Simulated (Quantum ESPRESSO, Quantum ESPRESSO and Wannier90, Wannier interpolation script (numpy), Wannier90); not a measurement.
**HfCo: cost and accuracy of the Hall conductivities**

Cheaper and tighter settings are run for HfCo. Which results move, and what do they cost?

Program: Quantum ESPRESSO and Wannier90. Level of theory: PBE, plane waves, spinors with spin–orbit coupling; Wannier interpolation. Results are calculated unless marked as measured.

**1. The starting structure**

Symmetry: Pm-3m, No. 221, cubic system. The conventional cell has a = 3.164 Å, b = 3.164 Å, c = 3.164 Å, α = 90.00°, β = 90.00°, γ = 90.00°. Nearest to Hf lie 8 Co at 2.74 Å. Co has 8 Hf at 2.74 Å nearest. Farther neighbours are not listed.

Coordinates:

```cif
data_structure
_symmetry_space_group_name_H-M 'P 1'
_symmetry_Int_Tables_number 1
_cell_length_a 3.1640
_cell_length_b 3.1640
_cell_length_c 3.1640
_cell_angle_alpha 90.000
_cell_angle_beta 90.000
_cell_angle_gamma 90.000
_cell_volume 31.67
loop_
_atom_site_label
_atom_site_type_symbol
_atom_site_fract_x
_atom_site_fract_y
_atom_site_fract_z
_atom_site_occupancy
Hf1 Hf 0.50000 0.50000 0.50000 1
Co2 Co 0.00000 0.00000 0.00000 1
```

The cell is taken from the Crystallography Open Database. 

**2. SCF on spinors, Quantum ESPRESSO**

Without spin–orbit coupling the anomalous Hall conductivity of a collinear magnet vanishes, so the run uses two-component states. It also sets the energy scale for the windows of the Wannier step. With the coupling on, the direction of the moments lowers the symmetry and decides which components may be finite.

Starting order: parallel moments, majority spin along (0.00, 0.00, 1.00).

Input file scf.in:

```
&control
  calculation = 'scf', prefix = 'w', outdir = './tmp', pseudo_dir = './pseudo'
/
&system
  ibrav = 0, nat = 2, ntyp = 2
  ecutwfc = 72
  occupations = 'smearing', smearing = 'fd', degauss = 0.003675
  nbnd = 55
  noncolin = .true., lspinorb = .true.
  starting_magnetization(2) = 0.176, angle1(2) = 0.0000, angle2(2) = 0.0000
/
&electrons
  conv_thr = 1e-09, mixing_beta = 0.4, mixing_mode = 'plain', electron_maxstep = 100
/
CELL_PARAMETERS angstrom
 3.16400000 0.00000000 0.00000000
 0.00000000 3.16400000 0.00000000
 0.00000000 0.00000000 3.16400000
ATOMIC_SPECIES
 Hf 1.0 Hf.upf
 Co 1.0 Co.upf
ATOMIC_POSITIONS crystal
 Hf 0.50000000 0.50000000 0.50000000
 Co 0.00000000 0.00000000 0.00000000
K_POINTS automatic
 5 5 5 0 0 0
```

Launch:

```bash
OMP_NUM_THREADS=1 mpirun -n 4 pw.x -nk 4 -in scf.in > scf.out
```

The program printed:

```text
[excerpt: banner, timings and solver notes left out]
Program PWSCF v.7.5 starts
     bravais-lattice index     =            0
     lattice parameter (alat)  =       5.9791  a.u.
     unit-cell volume          =     213.7500 (a.u.)^3
     number of atoms/cell      =            2
     number of atomic types    =            2
     number of electrons       =        29.00
     number of Kohn-Sham states=           55
[...]
Called by *egterg:
     Called by h_psi:
                                        0.00s GPU  (     274 calls)
     General routines
     Parallel routines
=------------------------------------------------------------------------------=
   JOB DONE.
=------------------------------------------------------------------------------=
=------------------------------------------------------------------------------=
   JOB DONE.
=------------------------------------------------------------------------------=
[key lines of the parts left out:]
total magnetization       =     0.00    -0.00     0.91 Bohr mag/cell
!    total energy              =    -419.14063850 Ry
the Fermi energy is    16.9196 ev
convergence has been achieved in  13 iterations
```

Wall time 24 s (4 MPI ranks of Arm Neoverse V2, shared host); 95 s of CPU time.

This step gave:

| Property | Result |
| --- | --- |
| Fermi energy | 16.92 eV |
| magnetization | 0, 0, 0.91 μB |
| absolute magnetization | 1.21 μB |

The run ends ferromagnetic, in the typed pattern.

**3. States on the Wannier mesh**

This interface needs every point of a uniform mesh, without symmetry, and many empty states for the outer window.

Input file nscf.in:

```
&control
  calculation = 'nscf', prefix = 'w', outdir = './tmp', pseudo_dir = './pseudo', verbosity = 'low'
/
&system
  ibrav = 0, nat = 2, ntyp = 2
  ecutwfc = 72
  occupations = 'smearing', smearing = 'fd', degauss = 0.003675
  nbnd = 90
  noncolin = .true., lspinorb = .true.
  starting_magnetization(2) = 0.176, angle1(2) = 0.0000, angle2(2) = 0.0000
  nosym = .true., noinv = .true.
/
&electrons
  conv_thr = 1e-09, mixing_beta = 0.4, mixing_mode = 'plain', electron_maxstep = 100, diago_full_acc = .true.
/
CELL_PARAMETERS angstrom
 3.16400000 0.00000000 0.00000000
 0.00000000 3.16400000 0.00000000
 0.00000000 0.00000000 3.16400000
ATOMIC_SPECIES
 Hf 1.0 Hf.upf
 Co 1.0 Co.upf
ATOMIC_POSITIONS crystal
 Hf 0.50000000 0.50000000 0.50000000
 Co 0.00000000 0.00000000 0.00000000
K_POINTS crystal
64
 0.0000000000 0.0000000000 0.0000000000 0.01562500
 0.0000000000 0.0000000000 0.2500000000 0.01562500
 0.0000000000 0.0000000000 0.5000000000 0.01562500
 ... (the rest of the uniform mesh)
```

Launch:

```bash
OMP_NUM_THREADS=1 mpirun -n 4 pw.x -nk 4 -in nscf.in > nscf.out
```

The program printed:

```text
[excerpt: banner, timings and solver notes left out]
[banner, memory and clock lines left out]
     bravais-lattice index     =            0
     lattice parameter (alat)  =       5.9791  a.u.
     unit-cell volume          =     213.7500 (a.u.)^3
     number of atoms/cell      =            2
     number of atomic types    =            2
     number of electrons       =        29.00
     number of Kohn-Sham states=           90
     kinetic-energy cutoff     =      72.0000  Ry
     charge density cutoff     =     288.0000  Ry
[...]
39.0812  39.1505  44.0062  44.0383  44.1177  44.1509  44.8196  44.9056
    46.2198  46.2539  46.5335  46.5660  46.9712  47.0083  48.6961  48.7382
    52.5614  52.5655  52.5969  52.6012  56.1620  56.2171  56.3398  56.3967
    58.6564  58.7449  59.1209  59.1344  59.2825  59.3011  61.0452  61.0953
    62.0432  62.0724
     the Fermi energy is    17.1659 ev
     (compare with:    16.9196 eV, computed in scf)
     XML data file, pseudopotentials, collected wavefunctions
                                        0.00s GPU  (     624 calls)
                                        0.00s GPU  (     624 calls)
```

The job ended after 90 s (4 MPI ranks).

**4. The interface to Wannier90**

Overlaps between neighbouring points give spreads and the position operator; the spin matrices serve the spin current.

Input file pw2wan.in:

```
&inputpp
  outdir = './tmp', prefix = 'w', seedname = 'w'
  write_mmn = .true., write_amn = .true., write_spn = .true., spn_formatted = .true.
/
```

Launch:

```bash
OMP_NUM_THREADS=1 mpirun -n 4 pw2wannier90.x -in pw2wan.in > pw2wannier90.out
```

The program printed:

```text
[excerpt: banner, timings and solver notes left out]
[banner, memory and clock lines left out]
     Reading nscf_save data
     ./tmp/w.save/
     IMPORTANT: XC functional enforced from input :
     Exchange-correlation= PBE
                           (   1   4   3   4   0   0   0)
     Any further DFT definition will be discarded
     Please, verify this is what you really want
     Reading collected, re-writing distributed wavefunctions
      Spin CASE ( non-collinear )
  Wannier mode is: standalone
  -----------------
  *** Reading nnkp
  -----------------
[...]
0.500000    0.500000    0.500000  1  1  1    1.000000
[... cut ...]
  *** Compute  A projections
  Number of local k points =       64
  AMN calculated
  ---------------
  *** Compute  M
  ---------------
  Number of local k points =       64
  MMN calculated
  ------------------
  *** Compute  Spin
  ------------------
  Number of local k points =       64
  SPIN calculated
  *** Orbital terms are not computed
  *** SHC terms are not computed
  ----------------
  *** Write bands
  ----------------
  *** Plot info is not printed
  *** Parity info is not printed
  ------------
  *** Stop pp
  ------------
     Internal routines:
     Internal routines:
```

Elapsed: 19 s, on 4 MPI ranks; 74 s of CPU time.

**5. Subspace and localisation**

Wannier90 first disentangles the subspace, then fixes the gauge.

Input file w.win:

```
num_wann = 36
num_bands = 74
exclude_bands = 1-16
dis_win_max = 58.45
dis_froz_max = 18.92
dis_num_iter = 200
dis_conv_tol = 1e-7
dis_mix_ratio = 0.8
num_iter = 200
conv_tol = 1e-6
conv_window = 4
num_print_cycles = 50
guiding_centres = true
spinors = true
spn_formatted = true
write_u_matrices = true
begin projections
f=0.500000,0.500000,0.500000:s;p;d
f=0.000000,0.000000,0.000000:s;p;d
end projections
begin unit_cell_cart
ang
 3.16400000 0.00000000 0.00000000
 0.00000000 3.16400000 0.00000000
 0.00000000 0.00000000 3.16400000
end unit_cell_cart
begin atoms_frac
Hf 0.50000000 0.50000000 0.50000000
Co 0.00000000 0.00000000 0.00000000
end atoms_frac
mp_grid = 4 4 4
begin kpoints
 0.0000000000 0.0000000000 0.0000000000
 0.0000000000 0.0000000000 0.2500000000
 0.0000000000 0.0000000000 0.5000000000
 ... (the rest of the uniform mesh)
end kpoints
```

Launch:

```bash
OMP_NUM_THREADS=1 mpirun -n 4 wannier90.x w > wannier90.out
```

The program printed:

```text
[excerpt: banners, tables of k-points and intermediate centres left out]
                                    SYSTEM
                                    ------
                              Lattice Vectors (Ang)
                    a_1     3.164000   0.000000   0.000000
                    a_2     0.000000   3.164000   0.000000
                    a_3     0.000000   0.000000   3.164000
                   Unit Cell Volume:      31.67447  (Ang^3)
                        Reciprocal-Space Vectors (Ang^-1)
                    b_1     1.985836   0.000000   0.000000
[...]
 All done: wannier90 exiting
```

Read from the output:

| Property | Result |
| --- | --- |
| gauge-invariant spread | 28.24 Å² |
| diagonal spread | 0.002259 Å² |
| off-diagonal spread | 5.889 Å² |
| total spread | 34.13 Å² |

**6. Interpolation on dense meshes**

Now the model is summed over the zone. Several meshes show the convergence; the finer ones use the symmetry of the state to skip equivalent points.

A script takes Wannier90's subspace and gauge as they are, with no iterations of its own, and reads the exact spin matrices. Pairs of states closer than 0.02 eV are damped in the spin and orbital sums (the key broadening serves the optics alone). Meshes are rounded to multiples of the Wannier mesh, and the results are averaged over the point group, which imposes its zeros and equalities. Vectors are given as (σ_yz, σ_zx, σ_xy). The axis is that of the majority spin, which the programs print as a positive magnetization (up less down electrons); the magnetic moment of electrons points against their spin, so papers that count along it give the other sign.

Input file berry.in:

```
seed = w
model = wannier90
reduce_mesh = true
fermi_energy = 16.91964
temperature = 200
threads = 4
electrons = 13
moments = 0.000 0.000 -0.057  -0.000 0.000 1.057
meshes = 32 32 32  68 68 68  100 100 100
outer_window = 8.66 58.45
frozen_window = 8.66 18.92
broadening = 0.1
plane = -0.5 -0.0 -0.5  1 0 0  0 0 1
plane_points = 61
node_window = 0.2
node_mesh = 14
```

Launch:

```bash
python berry.py berry.in
```

The program printed:

```text
Wannier interpolation of Berry-phase quantities

 bands 74, functions 36, k-points 64 (4 4 4), neighbours 6
 states in the outer window: 64 to 72; frozen: 16 to 20
 subspace: Omega_I = 28.2371 A^2 [...]; least singular value of the projections 5.07e-02; [...]; share on the trial orbitals 0.9631
 total spread 34.1283 A^2
   n      centre (A)                     spread (A^2)
   1    0.7175    1.5819    1.5821     1.1723
   2    0.7098    1.5820    1.5820     1.1659
   3    1.5820    1.5820    2.4453     1.1735
   4    1.5820    1.5820    2.4539     1.1668
   5    2.4466    1.5819    1.5820     1.1727
   6    2.4541    1.5820    1.5820     1.1661
[...]
sums are averaged over 16 operations of the point group (8 with time reversal)
 Fermi level of the model for 13 electrons at 200 K: 17.0781 eV (+159 meV from the typed one)
 model ready after 10 s

 anomalous Hall conductivity at the Fermi level (S/cm)
   mesh            T = 0: yz          zx          xy    |  T: yz          zx          xy       seconds   points summed
   32   32   32          0.0         0.0       -43.1  |         0.0         0.0       -64.2      18.8     32768
   68   68   68          0.0         0.0      -116.5  |         0.0         0.0       -77.3      15.1     25920
  100  100  100          0.0         0.0       -32.2  |         0.0         0.0       -81.8      43.8     75712
 mesh 32 32 32: spin Hall z:xy x:yz y:zx     334.3     330.2     286.2; orbital    3057.8    3212.2    3173.9; Nernst   0.000   0.000  -0.634
 mesh 68 68 68: spin Hall z:xy x:yz y:zx     320.1     325.8     272.3; orbital    3102.2    3206.7    3147.1; Nernst   0.000   0.000  -0.489
 mesh 100 100 100: spin Hall z:xy x:yz y:zx     324.1     335.2     284.6; orbital    3086.6    3195.6    3147.9; Nernst   0.000   0.000  -0.890
 largest part removed by the averaging on the shifted mesh 32 32 32 (noise of model and mesh): ahc 15, shc 18, ohc 24

 at the Fermi level, T = 200 K: states below 13.000, density of states 1.187 /eV a cell
 anomalous Nernst conductivity yz zx xy (A/(m K)):     0.000     0.000    -0.890
 plasma energies xx yy zz (eV):    4.662    4.662    4.686
 spin moment of the model (muB):    0.000    0.000    0.932
 orbital moment about the atoms (muB):   0.0000   0.0000   0.0852
 spin Hall conductivity ((hbar/e) S/cm); rows current, columns field
   x         0.0        0.0        0.0
             0.0        0.0      335.2
             0.0     -284.6        0.0
   y         0.0        0.0     -335.2
             0.0        0.0        0.0
           284.6        0.0        0.0
   z         0.0      324.1        0.0
          -324.1        0.0        0.0
             0.0        0.0        0.0
 orbital (atom-centred) Hall conductivity ((hbar/e) S/cm); rows current, columns field
   x         0.0        0.0        0.0
             0.0        0.0     3195.6
             0.0    -3147.9        0.0
   y         0.0        0.0    -3195.6
             0.0        0.0        0.0
          3147.9        0.0        0.0
   z         0.0     3086.6        0.0
         -3086.6        0.0        0.0
             0.0        0.0        0.0
[...]
curvature map on 61 x 61 points: largest |Omega| x y z (A^2)        9.1        5.3        6.8

 touching points of neighbouring bands within 0.2 eV: 40 found (7 s; the search isn't exhaustive)
    k (fractional)              lower band  E-EF (eV)  Chern number
  -0.4865  -0.4864   0.4985       15       0.003 line or unresolved
   0.4869   0.4870   0.4980       15       0.003 line or unresolved
  -0.0206  -0.1410  -0.4999       14       0.014 line or unresolved
  -0.1398  -0.0412   0.4999       14       0.038 line or unresolved
  -0.1362   0.0638   0.4997       14       0.074 line or unresolved
   0.0530  -0.1379   0.4997       14       0.054 line or unresolved
  -0.4999   0.0000  -0.1404       14      -0.001 line or unresolved
   0.0003  -0.4999  -0.1404       14      -0.002 line or unresolved
   0.1440  -0.4667  -0.0001       14       0.037 line or unresolved
  -0.4663   0.1494  -0.0001       14       0.074 line or unresolved
  -0.1463  -0.4669  -0.0001       14       0.053 line or unresolved
  -0.4566  -0.1571   0.0001       14       0.133 line or unresolved
   0.0308   0.1406   0.4998       14       0.024 line or unresolved
   0.1411   0.0122  -0.4999       14       0.007 line or unresolved
  -0.4662  -0.1483   0.0000       14       0.067 line or unresolved
  -0.1412  -0.4661  -0.0001       14       0.019 line or unresolved
   0.0002  -0.4999   0.1403       14      -0.002 line or unresolved
  -0.5000   0.0001   0.1403       14      -0.002 line or unresolved
   0.4867  -0.4868  -0.4983       15       0.003 line or unresolved
  -0.4867   0.4867  -0.4982       15       0.003 line or unresolved
  -0.4990  -0.4364  -0.0010       12       0.119 line or unresolved
  -0.0011  -0.3474   0.0317       13      -0.182 line or unresolved
   0.3969  -0.4707  -0.0011       12      -0.152 line or unresolved
   0.0625   0.0095   0.3283       13      -0.053 line or unresolved
  -0.4721   0.3962  -0.0006       12      -0.147 line or unresolved
  -0.3428   0.0013   0.0414       13      -0.150 line or unresolved
   0.1386   0.0502  -0.4998       14       0.051 line or unresolved
   0.1560  -0.4601  -0.0003       14       0.123 line or unresolved
  -0.2143   0.2734  -0.4999       14       0.167 line or unresolved
   0.4984  -0.0608   0.5000       12       0.095 line or unresolved
  -0.0637   0.4996   0.4997       12       0.082 line or unresolved
  -0.1536   0.4999   0.3839       14       0.142       -1
  -0.4999  -0.1525   0.3882       14       0.141       -1
   0.2793  -0.2093   0.4997       14       0.166 line or unresolved
  -0.2148  -0.2717   0.4998       14       0.168 line or unresolved
  -0.0349   0.0642   0.3244       13      -0.015 line or unresolved
   0.3484   0.0010   0.0295       13      -0.189 line or unresolved
  -0.4362   0.4981   0.0019       12       0.118 line or unresolved
  -0.4976   0.1527   0.5000       14       0.045 line or unresolved
  -0.0014   0.3375  -0.0506       13      -0.114 line or unresolved

 done after 98 s
```

Wall time 99 s (4 threads); peak memory 0.36 GiB; 5.9 min of CPU time.

The model could not be held against a path, so its sums are not taken as properties.

Read from the output:

- least singular value of the projections: 0.05068

**7. Self-consistent run, Quantum ESPRESSO**

The chain is run anew with the cutoff, the self-consistent mesh and the top of the frozen window raised together, so their effects aren't told apart.

Starting order: parallel moments, majority spin along (0.00, 0.00, 1.00).

Edit scf.in of step 2 so:

```diff
@@ -5,3 +5,3 @@
   ibrav = 0, nat = 2, ntyp = 2
-  ecutwfc = 72
+  ecutwfc = 82
   occupations = 'smearing', smearing = 'fd', degauss = 0.003675
@@ -25,2 +25,2 @@
 K_POINTS automatic
- 5 5 5 0 0 0
+ 7 7 7 0 0 0
```

Launch:

```bash
OMP_NUM_THREADS=1 mpirun -n 4 pw.x -nk 4 -in scf.in > scf.out
```

The program printed:

```text
[excerpt: banner, timings and solver notes left out]
[banner, memory and clock lines left out]
     bravais-lattice index     =            0
     lattice parameter (alat)  =       5.9791  a.u.
     unit-cell volume          =     213.7500 (a.u.)^3
     number of atoms/cell      =            2
     number of atomic types    =            2
     number of electrons       =        29.00
[...]
xc contribution           =     -84.67347314 Ry
     ewald contribution        =    -260.19658251 Ry
     total magnetization       =    -0.00     0.00     0.79 Bohr mag/cell
     absolute magnetization    =     1.06 Bohr mag/cell
     convergence has been achieved in  14 iterations
     XML data file, charge density, pseudopotentials, collected wavefunctions
                                        0.00s GPU  (     523 calls)
                                        0.00s GPU  (     523 calls)
[key lines of the parts left out:]
!    total energy              =    -419.16157235 Ry
the Fermi energy is    17.1427 ev
```

It took 56 s on 4 MPI ranks; 3.7 min of CPU time.

Numbers from this step:

```yaml
fermi_energy: 17.14 eV
magnetization: 0, 0, 0.79 μB
absolute_magnetization: 1.06 μB
```

The run ends ferromagnetic, in the typed pattern.

Against the run before, the free energy moves by -142 meV an atom.

**8. Wannier90**

Wannier90 is run for this member, with up to 200 localisation steps.

Edit w.win of step 5 so:

```diff
@@ -4,3 +4,3 @@
 dis_win_max = 58.45
-dis_froz_max = 18.92
+dis_froz_max = 20.14
 dis_num_iter = 200
```

Launch:

```bash
OMP_NUM_THREADS=1 mpirun -n 4 wannier90.x w > wannier90.out
```

The program printed:

```text
[excerpt: banners, tables of k-points and intermediate centres left out]
                                    SYSTEM
                                    ------
                              Lattice Vectors (Ang)
                    a_1     3.164000   0.000000   0.000000
                    a_2     0.000000   3.164000   0.000000
                    a_3     0.000000   0.000000   3.164000
                   Unit Cell Volume:      31.67447  (Ang^3)
                        Reciprocal-Space Vectors (Ang^-1)
                    b_1     1.985836   0.000000   0.000000
[...]
 All done: wannier90 exiting
```

Numbers from this step:

| Item | Value |
| --- | --- |
| gauge-invariant spread | 28.52 Å² |
| diagonal spread | 0.002170 Å² |
| off-diagonal spread | 6.314 Å² |
| total spread | 34.84 Å² |

(Part 1 of 2 ends here.)

[Logs and program files are shortened in this print: banners, set-up blocks, solver, clock and traceback lines can be left out without a mark of their own.]

[Logs are printed without paths, hosts, clocks, repeated set-up lines and the standing remarks that a program may print on its own settings, such as how far it seeks lower states.]

[Hosts, paths, dates, database ids (printed as entryN), source tags and the programs' standing remarks are cut or masked in the printed files.]

[Where a cell is said to come from a database of computed structures, the database is the Materials Project.]

[Lattice constants of own cells that a recipe calls measured were typed without a cited source.]
